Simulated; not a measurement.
## BiClO (P4/nmm): from the cell to its phonons

Wanted: phonon frequencies of BiClO (P4/nmm) and what follows from them.

Main program and level: unnamed code; DFT PBEsol, scalar-relativistic, plane waves, PAW; PAW set soft_1.

### 1. The starting structure

The structure is tetragonal, space group P4/nmm (No. 129). Conventional cell: a = 3.886 Å, b = 3.886 Å, c = 7.349 Å, α = 90.00°, β = 90.00°, γ = 90.00°. Bi has 4 O at 2.31 Å and 4 Cl at 3.06 Å nearest. Cl has 4 Bi at 3.06 Å nearest. Nearest to O lie 4 Bi at 2.31 Å. Farther neighbours and most contacts between anions are not listed.

### 2. Relaxation

Harmonic phonons are second derivatives at a point where the forces vanish, and they are wanted at zero stress, so atoms and cell are relaxed first.

input.yaml

```yaml
crystal:
  lattice:
    - [3.88551, 0.0, 0.0]
    - [0.0, 3.88551, 0.0]
    - [0.0, 0.0, 7.3489]
  atoms:
    - { symbol: Bi, position: [0.5, 0.0, 0.32904] }
    - { symbol: Bi, position: [0.0, 0.5, 0.67096] }
    - { symbol: Cl, position: [0.0, 0.5, 0.1472] }
    - { symbol: Cl, position: [0.5, 0.0, 0.8528] }
    - { symbol: O, position: [0.0, 0.0, 0.5] }
    - { symbol: O, position: [0.5, 0.5, 0.5] }
kpoints:
  mp_grid: { grid: [6, 6, 4] }
hamiltonian:
  xc: pbesol
  pseudopotentials: { kind: paw, paw: { folder: soft_1 }, xc_functional: pbe }
scf:
  occupations: { method: gaussian, width: 0.02 }
output:
  forces: true
  stress: true
  eigenvalues: true
relax:
  adjacent_minimum: "off"
  f_tol: 0.005
  max_steps: 80
  cell: { stress_tol: 0.05 }
```

The run is started by

```console
> dft run input.yaml --threads 4 --pin off --max-ram 8192MiB --backend cpu --events-out ev --progress --plain --runs-dir out
```

Numbers of over 12 decimals in the logs are rounded to 6 here.

The log of the run:

```text
Engine: dft, aarch64-unknown-linux-gnu
Pseudopotentials: kind: paw
Pseudopotential: Bi, paw, valence charge 15, recommended cutoff 420 eV (normal), soft_1/Bi.paw
Pseudopotential: Cl, paw, valence charge 7, recommended cutoff 420 eV (normal), soft_1/Cl.paw
Pseudopotential: O, paw, valence charge 6, recommended cutoff 420 eV (normal), soft_1/O.paw
Functional definition: PBEsol
  exchange = pbesol_x
  correlation = pbesol_c
Crystal: 6 atoms, lattice volume = 110.948 Å³
Basis set: ecut = 420 eV, 2177 PW (Γ), exchange–correlation on 54×54×100 points (8 copies of the dense FFT grid, shifted against one another)
Bands: 34, of which v1, the nominal top of the filled ones, is band 28 counted from 1 (27 counted from 0)
Symmetry: 16 space group operations
Space group: P4/nmm (ITA 129), of the structure as read, at distance tolerance 4.8e-5 Å
k-points: 30 of 144
Non-local potential: Bi, projectors of the file, l = 0: 2, l = 1: 2, l = 2: 2, l = 3: 1
Non-local potential: Cl, projectors of the file, l = 0: 2, l = 1: 2, l = 2: 1
Non-local potential: O, projectors of the file, l = 0: 2, l = 1: 2, l = 2: 1
PAW form: soft (Blöchl's): semilocal exchange-correlation on the pseudo side does not see the compensation charge
PAW frozen core: Bi, regenerated for the run's functional, and the local potential with it (the file was generated under x = pbe(κ = 0.804, μ = 0.219515), c = pbe(β = 0.066725))
PAW frozen core: Cl, regenerated for the run's functional, and the local potential with it (the file was generated under x = pbe(κ = 0.804, μ = 0.219515), c = pbe(β = 0.066725))
PAW frozen core: O, regenerated for the run's functional, and the local potential with it (the file was generated under x = pbe(κ = 0.804, μ = 0.219515), c = pbe(β = 0.066725))
PAW one-centre angular grid: Bi, 590 points (default); XC on 64 Gauss nodes
PAW one-centre angular grid: Cl, 110 points (default); XC on 64 Gauss nodes
PAW one-centre angular grid: O, 110 points (default); XC on 64 Gauss nodes
Initial density: superposition of atomic densities (chi_scale 0.1, normalization cell, long waves kept (reshape's long-wave potential 0.06 eV rms))
Initial wavefunctions: pseudopotential atomic-orbital guess
Functional: x = pbesol(κ = 0.804, μ = 0.123457), c = pbesol(β = 0.046)
SCF iter   1: F=—  HF=-27735.262119 eV  |F-HF|=—  |Δ(HF+E_count)|=         —  Δρ=3.68e-2  dr2=1.45e0  ethr=3.10e-3  ⟨swp⟩=7.4  Hψ=4747  notcnv=0
preconditioner: auto → Resta (q_TF=auto, 2.434 Å⁻¹)  ε∞=3.4  [insulator: Δε(μ)=2.391 eV  Ē_g=16.923 eV  σ=0.020 eV  W_gap=1.00  n_scr=28 (ndim 8)  ℏωp=26.4 eV  f_vac=0.004  D(μ)=0.00/eV (n_scr^D=0)  ε∞_Penn≈3.4]
SCF iter   2: F=—  HF=-27735.017392 eV  |F-HF|=—  |Δ(HF+E_count)|=   2.45e-1  Δρ=1.92e-2  dr2=4.04e-1  ethr=2.59e-3  ⟨swp⟩=3.0  Hψ=2009  notcnv=0  defer=56
[...]
iter 7 did not close the SCF: its close was put off for the readings that it lacked (scf_convergence_deferred on its scf_iter line)
SCF iter   7: F=-27734.994014 eV  HF=-27734.994014 eV  |F-HF|=3.64e-12  |Δ(HF+E_count)|=  1.46e-11  Δρ=4.61e-9  dr2=1.35e-14  ethr=1.00e-12  ⟨swp⟩=1.0  Hψ=1020  notcnv=0
iter 8 did not close the SCF: its close was put off for the readings that it lacked (scf_convergence_deferred on its scf_iter line)
SCF iter   8: F=-27734.994014 eV  HF=-27734.994014 eV  |F-HF|=0.00e0  |Δ(HF+E_count)|=  1.09e-11  Δρ=5.47e-10  dr2=4.38e-16  ethr=1.00e-12  ⟨swp⟩=1.0  Hψ=1020  notcnv=0
SCF iter   9: F=-27734.994014 eV  HF=-27734.994014 eV  |F-HF|=0.00e0  |Δ(HF+E_count)|=  7.28e-12  Δρ=5.50e-10  dr2=3.84e-16  ethr=1.00e-12  ⟨swp⟩=1.0  Hψ=2160  notcnv=0
SCF 6 converged in 9 iterations: F = -27734.994014 eV  dr2 = 3.84e-16
relax step   6: F+E_penalty+E_count = -27734.99401410 eV  Δ(F+E_penalty+E_count) = +1.235e-4 eV  max|allowed force component| = 2.608e-3 eV/Å  Δτ_max = 0.0000 Å  P = -0.003 GPa  Ω = 110.760 Å³  stress off target by 2.55e-2 GPa  SCF on the basis re-selected at this cell (its energy is not comparable with the rows above)  (9 SCF iters)
basis re-selected at this cell: Δ(F+E_penalty+E_count) = +1.235e-4 eV, ΔP = -0.002 GPa vs the last step (what re-selecting the basis moved, of the pressure what is left beyond the Pulay correction that the steps carried, after the strain that the cell walked since its last selection, with what the two solves' SCF thresholds leave and, on support functions, any second-order correction that the steps lacked; it is no m [...]
SCF converged after 9 iterations
Free energy (F): -27734.994014 eV
Harris-Foulkes:  -27734.994014 eV  (|F-HF|=0.00e0)
Internal energy: -27734.994014 eV  (E = F + TS)
E sigma→0 (E₀):  -27734.994014 eV
Fermi energy:    9.091229 eV
--- Per-component energies (eV) ---
  E_band       = -198.653738
  E_kinetic    = 1144.044943
  E_local      = -4310.614024  (includes V_loc(G=0)·N_el)
  E_nonlocal   = 992.335991
  E_hartree    = 1664.085793
  E_xc         = -658.863532
  E_vxc        = -679.863596  (∫ρ·V_xc dr)
  E_paw        = -22608.816241  (= ΣΔE_a)
  E_vpaw       = -672.730775  (= ΣTr[D̂ρ^β])
  E_aug_tail   = 0.002137  (compensation charges beyond the density's cutoff)
  E_ewald      = -3957.576111
  E_core_change = 0.407029  (= ΣΔE_core)
  E_smearing   = -0.000000  (= −TS)
  E_closure    = 0.000000  (closes the sum)
  Σ components = -27734.994014   (vs F -27734.994014, Δ=0.00e0)
--- Forces (eV/Å), atoms counted from 1 ---
  atom   1  Bi     0.00000000     0.00000000     0.00232234
  atom   2  Bi     0.00000000     0.00000000    -0.00232234
  atom   3  Cl     0.00000000     0.00000000     0.00260823
  atom   4  Cl     0.00000000     0.00000000    -0.00260823
  atom   5  O      0.00000000     0.00000000     0.00000000
  atom   6  O      0.00000000     0.00000000     0.00000000
  max |Σ_I F_I| component: 1.39e-16 eV/Å
--- Stress (GPa, compression-positive) ---
       -0.017143       0.000000       0.000000
        0.000000      -0.017143       0.000000
        0.000000       0.000000       0.025460
  P = ⅓ Tr σ = -0.0029 GPa (-0.029 kbar)
--- Band table (eV; the first three rows and the last of 30) ---
  k-point 0: bands = [... 24 lower, 6.7515, 6.7515, 6.8676, 7.0491, 10.9034, 11.5883, 13.1761, 13.1761, ... 2 higher]
  k-point 1: bands = [... 24 lower, 6.8767, 6.8767, 7.1103, 7.2887, 10.6340, 11.2053, 13.1810, 13.1810, ... 2 higher]
  k-point 2: bands = [... 24 lower, 6.9996, 6.9996, 7.4381, 7.4612, 10.3790, 10.7963, 13.1869, 13.1869, ... 2 higher]
  k-point 29: bands = [... 24 lower, 6.4049, 6.4049, 7.2208, 7.2208, 12.3453, 12.3453, 13.8800, 13.8800, ... 2 higher]
--- Relaxed structure (5 steps of the walk, 4 accepted, 1 SCFs on fresh bases) ---
  F+E_penalty+E_count = -27734.99401410 eV   max|allowed force component| = 2.608e-3 eV/Å   (the final SCF, on the basis selected at the relaxed cell)
  cell:  # Å, volume = 110.7600 Å³
    - [3.880205, 0.0, 0.0]
    - [0.0, 3.880205, 0.0]
    - [0.0, 0.0, 7.356536]
  atoms:
    - { symbol: Bi, position: [0.5, 0, 0.328580] }
    - { symbol: Bi, position: [0, 0.5, 0.671420] }
    - { symbol: Cl, position: [0, 0.5, 0.149285] }
    - { symbol: Cl, position: [0.5, 0, 0.850715] }
    - { symbol: O, position: [0, 0, 0.500000] }
    - { symbol: O, position: [0.5, 0.5, 0.500000] }
```

Elapsed: 11 s, on 4 threads of Arm Neoverse V1, shared host; peak memory 0.47 GiB; 40 s of CPU time.

Step by step:

```tsv
step	energy less that of the first step (eV)	largest force component (eV/Å)	pressure (GPa)	volume (Å³)
1	0.0000	0.0905	-0.22	110.95
2	-0.0003	0.1485	0.18	110.23
3	-0.0019	0.0174	-0.04	110.69
4	-0.0020	0.0063	0.00	110.68
5	-0.0020	0.0026	0.00	110.76
6*	-0.0018	0.0026	0.00	110.76
```

Relaxation steps marked * repeat the geometry before them on a plane-wave basis chosen anew for their cell, so energy and pressure can jump there. Relaxation step 2 was tried and not accepted.

Forces are held to the 16 operations that the run works with; a distortion that breaks them can't arise in this run.

```tsv
conventional cell, symmetrised	before	after	change
a (Å)	3.886	3.880	-0.1 %
b (Å)	3.886	3.880	-0.1 %
c (Å)	7.349	7.357	+0.1 %
volume (Å³/atom)	18.49	18.46	-0.2 %
```

The atoms that moved most (Å, as changes of fractional coordinates times the final cell):

```tsv
atom	dx	dy	dz	length
Cl4	0.000	0.000	-0.015	0.015
Cl3	0.000	0.000	0.015	0.015
```

Numbers from this step:

| Property | Result |
| --- | --- |
| pressure | -0.002942 GPa |
| gap on the k-mesh | 2.576 eV |
| volume per atom | 18.46 Å³ |
| direct gap on mesh | 2.918 eV |

In this step the volume went from 18.49 to 18.46 Å³/atom.

### 3. Tight relaxation

Phonons need a cell at rest on their own settings, so the relaxation is repeated with tight tolerances on forces and stress on the k mesh and occupations of the first response run.

input.yaml, the sections that differ from step 2:

```yaml
crystal:
  lattice:
    - [3.8802054015, 0.0, 0.0]
    - [0.0, 3.8802054015, 0.0]
    - [0.0, 0.0, 7.3565363112]
  atoms:
    - { symbol: Bi, position: [0.5, 0.0, 0.3285801156] }
    - { symbol: Bi, position: [0.0, 0.5, 0.6714198844] }
    - { symbol: Cl, position: [0.0, 0.5, 0.1492846021] }
    - { symbol: Cl, position: [0.5, 0.0, 0.8507153979] }
    - { symbol: O, position: [0.0, 0.0, 0.5] }
    - { symbol: O, position: [0.5, 0.5, 0.5] }
scf:
  occupations: { method: fixed }
relax:
  adjacent_minimum: "off"
  f_tol: 0.001
  max_steps: 60
  cell: { stress_tol: 0.01 }
# kpoints, hamiltonian, output: as in step 2
```

The log of the run:

```text
[...]
Crystal: 6 atoms, lattice volume = 110.760 Å³
Basis set: ecut = 420 eV, 2161 PW (Γ), exchange–correlation on 54×54×100 points (8 copies of the dense FFT grid, shifted against one another)
Bands: 34, of which v1, the nominal top of the filled ones, is band 28 counted from 1 (27 counted from 0)
[... 1 set-up line as in the run before ...]
[...]
k-points: 30 of 144
[...]
cell:  # Å, volume = 110.8631 Å³
    - [3.879207, 0, 0.0]
    - [0, 3.879207, 0.0]
    - [0.0, 0.0, 7.367177]
  atoms:
    - { symbol: Bi, position: [0.5, 0, 0.328784] }
    - { symbol: Bi, position: [0, 0.5, 0.671216] }
    - { symbol: Cl, position: [0, 0.5, 0.149641] }
    - { symbol: Cl, position: [0.5, 0, 0.850359] }
    - { symbol: O, position: [0, 0, 0.500000] }
    - { symbol: O, position: [0.5, 0.5, 0.500000] }
[key lines of the parts left out:]
SCF converged after 6 iterations
Free energy (F): -27734.994030 eV
Fermi energy:    7.790422 eV
P = ⅓ Tr σ = 0.0013 GPa (0.013 kbar)
```

Wall time 10 s (4 threads); peak memory 0.47 GiB.

Step by step:

```tsv
step	energy less that of the first step (eV)	largest force component (eV/Å)	pressure (GPa)	volume (Å³)
1	0.0000	0.0026	0.00	110.76
2	0.0000	0.0011	0.01	110.78
3	0.0001	0.0062	-0.02	110.91
4	0.0001	0.0069	0.00	110.87
5	0.0001	0.0000	0.00	110.86
6*	0.0000	0.0001	0.00	110.86
```

Relaxation steps marked * repeat the geometry before them on a plane-wave basis chosen anew for their cell, so energy and pressure can jump there.

The run keeps the 16 symmetry operations that it works with, so distortions that break them were not tested.

```tsv
conventional cell, symmetrised	before	after	change
a (Å)	3.880	3.879	-0.0 %
b (Å)	3.880	3.879	-0.0 %
c (Å)	7.357	7.367	+0.1 %
volume (Å³/atom)	18.46	18.48	+0.1 %
```

Final coordinates:

```xyz
6
Lattice="3.8792 0.0000 0.0000 0.0000 3.8792 0.0000 0.0000 0.0000 7.3672" Properties=species:S:1:pos:R:3 pbc="T T T"
Bi    1.9396    0.0000    2.4222
Bi    0.0000    1.9396    4.9450
Cl    0.0000    1.9396    1.1024
Cl    1.9396    0.0000    6.2647
O     0.0000    0.0000    3.6836
O     1.9396    1.9396    3.6836
```

Numbers from this step:

- pressure: 0.001263 GPa
- gap on the k-mesh: 2.575 eV
- volume per atom: 18.48 Å³
- direct gap on mesh: 2.925 eV

The largest force component left is 0.065 meV/Å and the pressure is 0.001 GPa, within the tolerances set. The cell now holds 18.48 Å³/atom.

### 4. Modes at Γ

The zone centre is the only wavevector solved here; it holds the modes that light can see, as far as symmetry allows. No field response is asked.

input.yaml, the sections that differ from step 3:

```yaml
crystal:
  lattice:
    - [3.8792065351, 0.0, 0.0]
    - [0.0, 3.8792065351, 0.0]
    - [0.0, 0.0, 7.3671768569]
  atoms:
    - { symbol: Bi, position: [0.5, 0.0, 0.3287836559] }
    - { symbol: Bi, position: [0.0, 0.5, 0.6712163441] }
    - { symbol: Cl, position: [0.0, 0.5, 0.1496411826] }
    - { symbol: Cl, position: [0.5, 0.0, 0.8503588174] }
    - { symbol: O, position: [0.0, 0.0, 0.5] }
    - { symbol: O, position: [0.5, 0.5, 0.5] }
output:
  eigenvalues: true
phonons:
  method: dfpt
# kpoints, hamiltonian, scf: as in step 3
# relax: removed
```

The log of the run:

```text
zone centre: on kpoints.mp_grid the ground state, and the responses unless they are solved on pairs of k-points, stand on 48 of the mesh's 144 k-points, reduced under 4 symmetry operations, with k and −k counted as one. Each operation leaves every solved displacement unchanged or reverses it
[...]
Crystal: 6 atoms, lattice volume = 110.863 Å³
Basis set: ecut = 420 eV, 2169 PW (Γ), exchange–correlation on 60×60×100 points (8 copies of the dense FFT grid, shifted against one another)
Bands: 34, of which v1, the nominal top of the filled ones, is band 28 counted from 1 (27 counted from 0)
[... 1 set-up line as in the run before ...]
k-points: 48 of 144 (irreducible under 4 space group operations, time reversal used)
[...]
SCF iter   1: F=—  HF=-27735.269049 eV  |F-HF|=—  |Δ(HF+E_count)|=         —  Δρ=3.69e-2  dr2=1.47e0  ethr=3.10e-3  ⟨swp⟩=4.9  Hψ=6150  notcnv=0  defer=157
[...]
SCF iter  10: F=-27734.994030 eV  HF=-27734.994030 eV  |F-HF|=3.64e-12  |Δ(HF+E_count)|=  4.04e-10  Δρ=1.84e-7  dr2=4.89e-11  ethr=1.00e-12  ⟨swp⟩=13.0  Hψ=10646  notcnv=0
SCF 1 converged in 10 iterations: F = -27734.994030 eV  dr2 = 4.89e-11
[...]
DFPT response loops at Γ: preconditioner auto → Resta (q_TF=auto, 2.435 Å⁻¹)  ε∞=4.8 (no band partly filled); β = 1.00, the filter's whole step (`scf.mixing.beta` (0.50) is not read by the response loops at its default; to damp them type it under 1.00, their step now; it binds the ground state too); Broyden in place of MSR1
SCF converged after 10 iterations
Free energy (F): -27734.994030 eV
[...]
Internal energy: -27734.994030 eV  (E = F + TS)
E sigma→0 (E₀):  -27734.994030 eV
Fermi energy:    7.790421 eV
[...]
--- Band table (eV; the first three rows and the last of 48) ---
  k-point 0: bands = [... 24 lower, 6.7366, 6.7366, 6.8596, 7.0323, 10.8847, 11.5669, 13.1638, 13.1638, ... 2 higher]
  k-point 1: bands = [... 24 lower, 6.8607, 6.8607, 7.0993, 7.2705, 10.6182, 11.1871, 13.1674, 13.1674, ... 2 higher]
  k-point 2: bands = [... 24 lower, 6.9827, 6.9827, 7.4245, 7.4403, 10.3658, 10.7820, 13.1717, 13.1717, ... 2 higher]
  k-point 47: bands = [... 24 lower, 6.3956, 6.3956, 7.2067, 7.2067, 12.3305, 12.3305, 13.8619, 13.8619, ... 2 higher]
--- Phonons (Γ-DFPT): 6 representative perturbations + reference, on 48 of 144 k-points (Σ response iterations 19) ---
  k mesh reduced under 4 symmetry operations, with k and −k counted as one. Each operation leaves every solved displacement unchanged or reverses it
  ASR residual: 1.155e-4 → 0.000e0 eV/Å²; symmetrization residual: 9.821e-6 eV/Å²
  ASR residual per site (eV/Å²): 5.29e-5 5.29e-5 7.08e-5 7.08e-5 1.15e-4 1.15e-4
  Γ frequencies (cm⁻¹): 0.00 0.00 0.00 70.51 70.51 89.96 89.96 128.47 141.94 142.22 142.22 191.91 292.07 292.07 392.89 442.85 442.85 470.86
  non-analytic LO–TO correction: not included (Born effective charges unavailable; polar crystals: no LO–TO splitting at Γ)
```

The job ended after 32 s (4 threads; peak memory 0.89 GiB).

The column dr2 measures how far the density is from self-consistency, as an energy; F and HF (Harris–Foulkes) agree once it is small.

This step gave:

```
sum-rule residual before enforcement                    : 1.15e-4 eV/Å²
point group                                             : 4/mmm
highest optical mode at the zone centre (no LO-TO term) : 470.9 cm⁻¹
lowest optical zone-centre mode                         : 70.51 cm⁻¹
```

Without the LO-TO term. Patterns of degenerate modes are one choice out of their space. The modes at Γ (shares of kinetic energy by element, %):

```tsv
mode	frequency (cm⁻¹)	symmetry	Bi %	Cl %	O %
1	0.0	acoustic	80	14	6
2	0.0	acoustic	80	14	6
3	0.0	acoustic	80	14	6
4	70.5	Eg	100	0	0
5	70.5	Eg	100	0	0
6	90.0	Eu	17	81	2
7	90.0	Eu	17	81	2
8	128.5	A2u	15	84	0
9	141.9	A1g	72	28	0
10	142.2	Eg	0	100	0
11	142.2	Eg	0	100	0
12	191.9	A1g	28	72	0
13	292.1	Eu	3	6	91
14	292.1	Eu	3	6	91
15	392.9	B1g	0	0	100
16	442.9	Eg	0	0	100
17	442.9	Eg	0	0	100
18	470.9	A2u	4	2	94
```

Displacements in mode 4 (70.5 cm⁻¹), the largest set to 1:
```
Bi1 -0.75  1.00  0.00
Bi2  0.75 -1.00  0.00
Cl3 -0.01  0.01  0.00
Cl4  0.01 -0.01  0.00
O5  -0.06 -0.08  0.00
O6   0.06  0.08  0.00
```

Displacements in mode 7 (90.0 cm⁻¹), the largest set to 1:
```
Bi1  0.00 -0.19  0.00
Bi2  0.00 -0.19  0.00
Cl3  0.02  1.00  0.00
Cl4  0.02  1.00  0.00
O5   0.01  0.26  0.00
O6   0.01  0.26  0.00
```

Before it was imposed, the acoustic sum rule was missed by 1.2e-4 eV/Å². Small misses are needed for a sound result but don't prove that mesh and cutoff are converged. The lowest optical mode is real, 70.5 cm⁻¹.

### 5. Summary of results

| Item | Value |
| --- | --- |
| space group after relaxation (within 0.01 Å) | P4/nmm |
| volume per atom | 18.5 Å³ |
| gap on the k-mesh | 2.58 eV |
| highest optical mode at the zone centre (no LO-TO term) | 471 cm⁻¹ |
| lowest optical zone-centre mode | 70.5 cm⁻¹ |
| imaginary modes at Γ (the only wavevector solved) | none |

What this shows: The structure is stable against zone-centre distortions, since no mode there is imaginary; other wavevectors were not solved, so zone-boundary instabilities are untested. Without the field, the optical modes at Γ span 71 to 471 cm⁻¹. No dispersion was computed. The highest mode in this list at Γ, 470.9 cm⁻¹, is mostly motion of O (94 % of the kinetic energy). Spin-orbit coupling is left out, which can matter for the heavy elements here. The PAW files were made for PBE and serve the other functionals too. These are harmonic frequencies at zero temperature: anharmonic shifts, linewidths and thermal expansion are left out.

[Logs are printed without paths, hosts, clocks, repeated set-up lines and the standing remarks that a program may print on its own settings, such as how far it seeks lower states.]

[Hosts, paths, dates, database ids (printed as entryN), source tags and the programs' standing remarks are cut or masked in the printed files.]
